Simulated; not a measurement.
## Mg (hcp) as a reference phase

A reference phase for chemical potentials: Mg (hcp).

Program: an electronic-structure code. Level of theory: plane-wave PAW DFT, PBEsol; relaxation of a reference phase for chemical potentials; PAW set soft_1. Results are calculated unless marked as measured.

## 1. The structure

It takes space group P6_3/mmc (No. 194, hexagonal). The conventional cell has a = 3.209 Å, b = 3.209 Å, c = 5.210 Å, α = 90.00°, β = 90.00°, γ = 120.00°. Nearest to Mg lie 12 Mg at 3.20 to 3.21 Å.

## 2. Reference phase

Lattice and positions are set free, within the symmetry that the program keeps.

pbesol/input.yaml reads:

```yaml
crystal:
  lattice:
    - [3.20927, 0.0, 0.0]
    - [-1.604635, 2.7793093476, 0.0]
    - [0.0, 0.0, 5.21033]
  atoms:
    - { symbol: Mg, position: [0.3333333333, 0.6666666667, 0.25] }
    - { symbol: Mg, position: [0.6666666667, 0.3333333333, 0.75] }
basis:
  ecutwfc: 420
  xc_grid: 2
hamiltonian:
  xc: pbesol
  pseudopotentials: { kind: paw, paw: { folder: soft_1 }, xc_functional: pbe }
kpoints:
  mp_grid: { grid: [14, 14, 8] }
scf:
  occupations: { method: fermi_dirac, width: 0.05 }
  max_iter: 150
output:
  forces: true
  stress: true
relax:
  f_tol: 0.01
  max_steps: 60
  cell: {}
checkpoint:
  write: "../pbesol.run"
  compress: false
  write_wavefunctions: false
  write_every: 100000
```

On the command line:

```sh
$ dft run input.yaml --threads 2 --pin off --max-ram 7536MiB --backend cpu --events-out ev --progress --plain --runs-dir out
```

Numbers of over 12 decimals in the logs are rounded to 6 here.

Output:

```text
[... repeated set-up lines and file paths are left out, and long positions are rounded to six places ...]
Engine: dft, aarch64-unknown-linux-gnu
Pseudopotentials: kind: paw
Pseudopotential: Mg, paw, valence charge 10, recommended cutoff 420 eV (normal), soft_1/Mg.paw
Functional definition: PBEsol
  exchange = pbesol_x
  correlation = pbesol_c
Crystal: 2 atoms, lattice volume = 46.474 Å³
Basis set: ecut = 420 eV, 941 PW (Γ), exchange–correlation on 48×48×72 points (8 copies of the dense FFT grid, shifted against one another)
Bands: 14, of which v1, the nominal top of the filled ones, is band 10 counted from 1 (9 counted from 0)
Symmetry: 24 space group operations
Space group: P63/mmc (ITA 194), of the structure as read, at distance tolerance 3.6e-5 Å
k-points: 120 of 1568
Non-local potential: Mg, projectors of the file, l = 0: 3, l = 1: 2, l = 2: 1
PAW form: soft (Blöchl's): semilocal exchange-correlation on the pseudo side does not see the compensation charge
PAW frozen core: Mg, regenerated for the run's functional, and the local potential with it (the file was generated under x = pbe(κ = 0.804, μ = 0.219515), c = pbe(β = 0.066725))
PAW one-centre angular grid: Mg, 110 points (default); XC on 64 Gauss nodes
Initial density: superposition of atomic densities (chi_scale 0.1, normalization cell)
Initial wavefunctions: pseudopotential atomic-orbital guess
Functional: x = pbesol(κ = 0.804, μ = 0.123457), c = pbesol(β = 0.046)
SCF iter   1: F=—  HF=-3824.136525 eV  |F-HF|=—  |Δ(HF+E_count)|=         —  Δρ=1.38e-2  dr2=1.19e-1  ethr=3.10e-3  ⟨swp⟩=5.9  Hψ=8955  notcnv=0
preconditioner: auto → none  [metal: Δε(μ)=0.016 eV  Ē_g=6.866 eV  σ=0.050 eV  W_gap=0.08  n_scr=8 (ndim 8)  ℏωp=10.9 eV  f_vac=0.000  D(μ)=0.75/eV (n_scr^D=2)  sad-step TF]
SCF iter   2: F=—  HF=-3824.125234 eV  |F-HF|=—  |Δ(HF+E_count)|=   1.13e-2  Δρ=9.67e-3  dr2=6.03e-2  ethr=5.94e-4  ⟨swp⟩=2.0  Hψ=3076  notcnv=0
SCF iter   3: F=—  HF=-3824.107235 eV  |F-HF|=—  |Δ(HF+E_count)|=   1.80e-2  Δρ=1.63e-3  dr2=1.65e-3  ethr=3.01e-4  ⟨swp⟩=2.0  Hψ=2128  notcnv=0
SCF iter   4: F=—  HF=-3824.106910 eV  |F-HF|=—  |Δ(HF+E_count)|=   3.25e-4  Δρ=1.24e-4  dr2=2.90e-6  ethr=8.27e-6  ⟨swp⟩=2.9  Hψ=2964  notcnv=0
SCF iter   5: F=—  HF=-3824.106915 eV  |F-HF|=—  |Δ(HF+E_count)|=   4.99e-6  Δρ=1.41e-5  dr2=2.53e-8  ethr=5.00e-10  ⟨swp⟩=5.0  Hψ=6058  notcnv=0
SCF iter   6: F=-3824.106915 eV  HF=-3824.106915 eV  |F-HF|=1.48e-9  |Δ(HF+E_count)|=   2.41e-8  Δρ=2.36e-6  dr2=8.36e-10  ethr=1.26e-10  ⟨swp⟩=1.3  Hψ=5093  notcnv=0
SCF 1 converged in 6 iterations: F = -3824.106915 eV  dr2 = 8.36e-10
  greatest PAW one-centre occupation: 1.000 electrons in one spin orbital (limit 2), on the Mg atom at site 1 (counted from 0), in its partial waves of l = 0
relax step   1: F+E_penalty+E_count = -3824.10691485 eV  Δ(F+E_penalty+E_count) = +0.000e0 eV  max|allowed force component| = 2.313e-18 eV/Å  Δτ_max = 0.0000 Å  P = -1.129 GPa  Ω = 46.474 Å³  (6 SCF iters, dr2 threshold 1.00e-7 eV, accepted)
[... the SCF cycles and remarks between the steps are left out from here to the last step ...]
relax step   2: F+E_penalty+E_count = -3824.11210673 eV  Δ(F+E_penalty+E_count) = -5.192e-3 eV  max|allowed force component| = 4.395e-17 eV/Å  Δτ_max = 0.0000 Å  P = -0.237 GPa  Ω = 45.294 Å³  energy of the carried Pulay correction = +3.818e-5 eV  (3 SCF iters, dr2 threshold 2.00e-7 eV, accepted)
relax step   3: F+E_penalty+E_count = -3824.11234728 eV  Δ(F+E_penalty+E_count) = -2.406e-4 eV  max|allowed force component| = 3.701e-17 eV/Å  Δτ_max = 0.0000 Å  P = +0.014 GPa  Ω = 44.989 Å³  energy of the carried Pulay correction = +4.815e-5 eV  (3 SCF iters, dr2 threshold 1.79e-7 eV, accepted)
Initial wavefunctions: pseudopotential atomic-orbital guess (no wavefunctions were taken with the density)
iter 1 solved again at ethr=1.82e-8 eV; its pass at ethr=3.10e-3 eV (dr2=3.64e-6 eV) is discarded
SCF iter   1: F=—  HF=-3824.112298 eV  |F-HF|=—  |Δ(HF+E_count)|=         —  Δρ=1.11e-5  dr2=8.93e-9  ethr=1.82e-8  ⟨swp⟩=3.6  Hψ=14301  notcnv=0
SCF iter   2: F=—  HF=-3824.112295 eV  |F-HF|=—  |Δ(HF+E_count)|=   2.79e-6  Δρ=4.42e-6  dr2=1.15e-9  ethr=4.46e-11  ⟨swp⟩=2.0  Hψ=2907  notcnv=0
SCF iter   3: F=—  HF=-3824.112295 eV  |F-HF|=—  |Δ(HF+E_count)|=   2.69e-9  Δρ=1.01e-6  dr2=6.25e-11  ethr=5.76e-12  ⟨swp⟩=2.0  Hψ=2802  notcnv=0
SCF iter   4: F=-3824.112295 eV  HF=-3824.112295 eV  |F-HF|=3.64e-12  |Δ(HF+E_count)|=  2.70e-10  Δρ=7.68e-8  dr2=7.22e-13  ethr=1.00e-12  ⟨swp⟩=5.9  Hψ=6270  notcnv=0
SCF 4 converged in 4 iterations: F = -3824.112295 eV  dr2 = 7.22e-13
relax step   4: F+E_penalty+E_count = -3824.11229475 eV  Δ(F+E_penalty+E_count) = +5.253e-5 eV  max|allowed force component| = 4.163e-17 eV/Å  Δτ_max = 0.0000 Å  P = +0.015 GPa  Ω = 44.989 Å³  stress off target by 3.91e-2 GPa  SCF on the basis re-selected at this cell (its energy is not comparable with the rows above)  (4 SCF iters)
basis re-selected at this cell: Δ(F+E_penalty+E_count) = +5.253e-5 eV, ΔP = +0.001 GPa vs the last step (what re-selecting the basis moved, of the pressure what is left beyond the Pulay correction that the steps carried, after the strain that the cell walked [...]
SCF converged after 4 iterations
Free energy (F): -3824.112295 eV
Harris-Foulkes:  -3824.112295 eV  (|F-HF|=3.64e-12)
Internal energy: -3824.106623 eV  (E = F + TS)
E sigma→0 (E₀):  -3824.109459 eV
Entropy (-TS):   -0.005672 eV (-2.836 meV/atom)
Fermi energy:    5.752075 eV
--- Per-component energies (eV) ---
  E_band       = -709.646701
  E_kinetic    = 138.588881
  E_local      = -3411.820386  (includes V_loc(G=0)·N_el)
  E_nonlocal   = 391.951853
  E_hartree    = 1161.881672
  E_xc         = -51.502587
  E_vxc        = -66.744630  (∫ρ·V_xc dr)
  E_paw        = -580.054508  (= ΣΔE_a)
  E_vpaw       = -85.385465  (= ΣTr[D̂ρ^β])
  E_aug_tail   = -0.000291  (compensation charges beyond the density's cutoff)
  E_ewald      = -1473.268983
  E_core_change = 0.117725  (= ΣΔE_core)
  E_smearing   = -0.005672  (= −TS)
  E_closure    = -0.000000  (closes the sum)
  Σ components = -3824.112295   (vs F -3824.112295, Δ=0.00e0)
--- Forces (eV/Å), atoms counted from 1 ---
  atom   1  Mg     0.00000000     0.00000000     0.00000000
  atom   2  Mg     0.00000000    -0.00000000     0.00000000
  max |Σ_I F_I| component: 0.00e0 eV/Å
--- Stress (GPa, compression-positive) ---
        0.003618       0.000000       0.000000
       -0.000000       0.003618       0.000000
        0.000000       0.000000       0.039073
  P = ⅓ Tr σ = 0.0154 GPa (0.154 kbar)
--- Relaxed structure (3 steps of the walk, 3 accepted, 1 SCFs on fresh bases) ---
  F+E_penalty+E_count = -3824.11229475 eV   max|allowed force component| = 4.163e-17 eV/Å   (the final SCF, on the basis selected at the relaxed cell)
  cell:  # Å, volume = 44.9888 Å³
    - [3.170982, 0.0, 0.0]
    - [-1.585491, 2.746151, 0.0]
    - [0.0, 0.0, 5.166374]
  atoms:
    - { symbol: Mg, position: [0.333333, 0.666667, 0.25] }
    - { symbol: Mg, position: [0.666667, 0.333333, 0.75] }
```

Run time: 5.9 s. Hardware: 2 threads of Arm Neoverse V2, shared host; peak memory 0.34 GiB.

Step by step:

| step | energy less that of the first step (eV) | largest force component (eV/Å) | pressure (GPa) | volume (Å³) |
| --- | --- | --- | --- | --- |
| 1 | 0.0000 | 0.0000 | -1.13 | 46.47 |
| 2 | -0.0052 | 0.0000 | -0.24 | 45.29 |
| 3 | -0.0054 | 0.0000 | 0.01 | 44.99 |
| 4* | -0.0054 | 0.0000 | 0.02 | 44.99 |

Relaxation steps marked * repeat the geometry before them on a plane-wave basis chosen anew for their cell, so energy and pressure can jump there.

Forces are held to the 24 operations that the run works with; a distortion that breaks them can't arise in this run.

| conventional cell, symmetrised | before | after | change |
| --- | --- | --- | --- |
| a (Å) | 3.209 | 3.171 | -1.2 % |
| b (Å) | 3.209 | 3.171 | -1.2 % |
| c (Å) | 5.210 | 5.166 | -0.8 % |
| volume (Å³/atom) | 23.24 | 22.49 | -3.2 % |

Final coordinates:

```cif
data_structure
_symmetry_space_group_name_H-M 'P 1'
_symmetry_Int_Tables_number 1
_cell_length_a 3.1710
_cell_length_b 3.1710
_cell_length_c 5.1664
_cell_angle_alpha 90.000
_cell_angle_beta 90.000
_cell_angle_gamma 120.000
_cell_volume 44.99
loop_
_atom_site_label
_atom_site_type_symbol
_atom_site_fract_x
_atom_site_fract_y
_atom_site_fract_z
_atom_site_occupancy
Mg1 Mg 0.33333 0.66667 0.25000 1
Mg2 Mg 0.66667 0.33333 0.75000 1
```

Numbers from this step:

| Item | Value |
| --- | --- |
| energy per atom on the program's zero | -1912.0547 eV |

The relaxation ends with a pressure of 0.02 GPa.

## 3. What came out

| Property | Result |
| --- | --- |
| volume per atom, start and end | 23.24 and 22.49 Å³ |
| cell vectors at the end, lengths | 3.171, 3.171, 5.166 Å |

What this shows: The cell shrank by 3.2 % in volume. The energy per atom is on the program's own zero and has a meaning only in differences between runs alike.

[Logs are printed without paths, hosts, clocks, repeated set-up lines and the standing remarks that a program may print on its own settings, such as how far it seeks lower states.]

[Elemental Th, Pa, Ac and Ra were run at their measured lattice, without relaxation.]

[Hosts, paths, dates, database ids (printed as entryN), source tags and the programs' standing remarks are cut or masked in the printed files.]
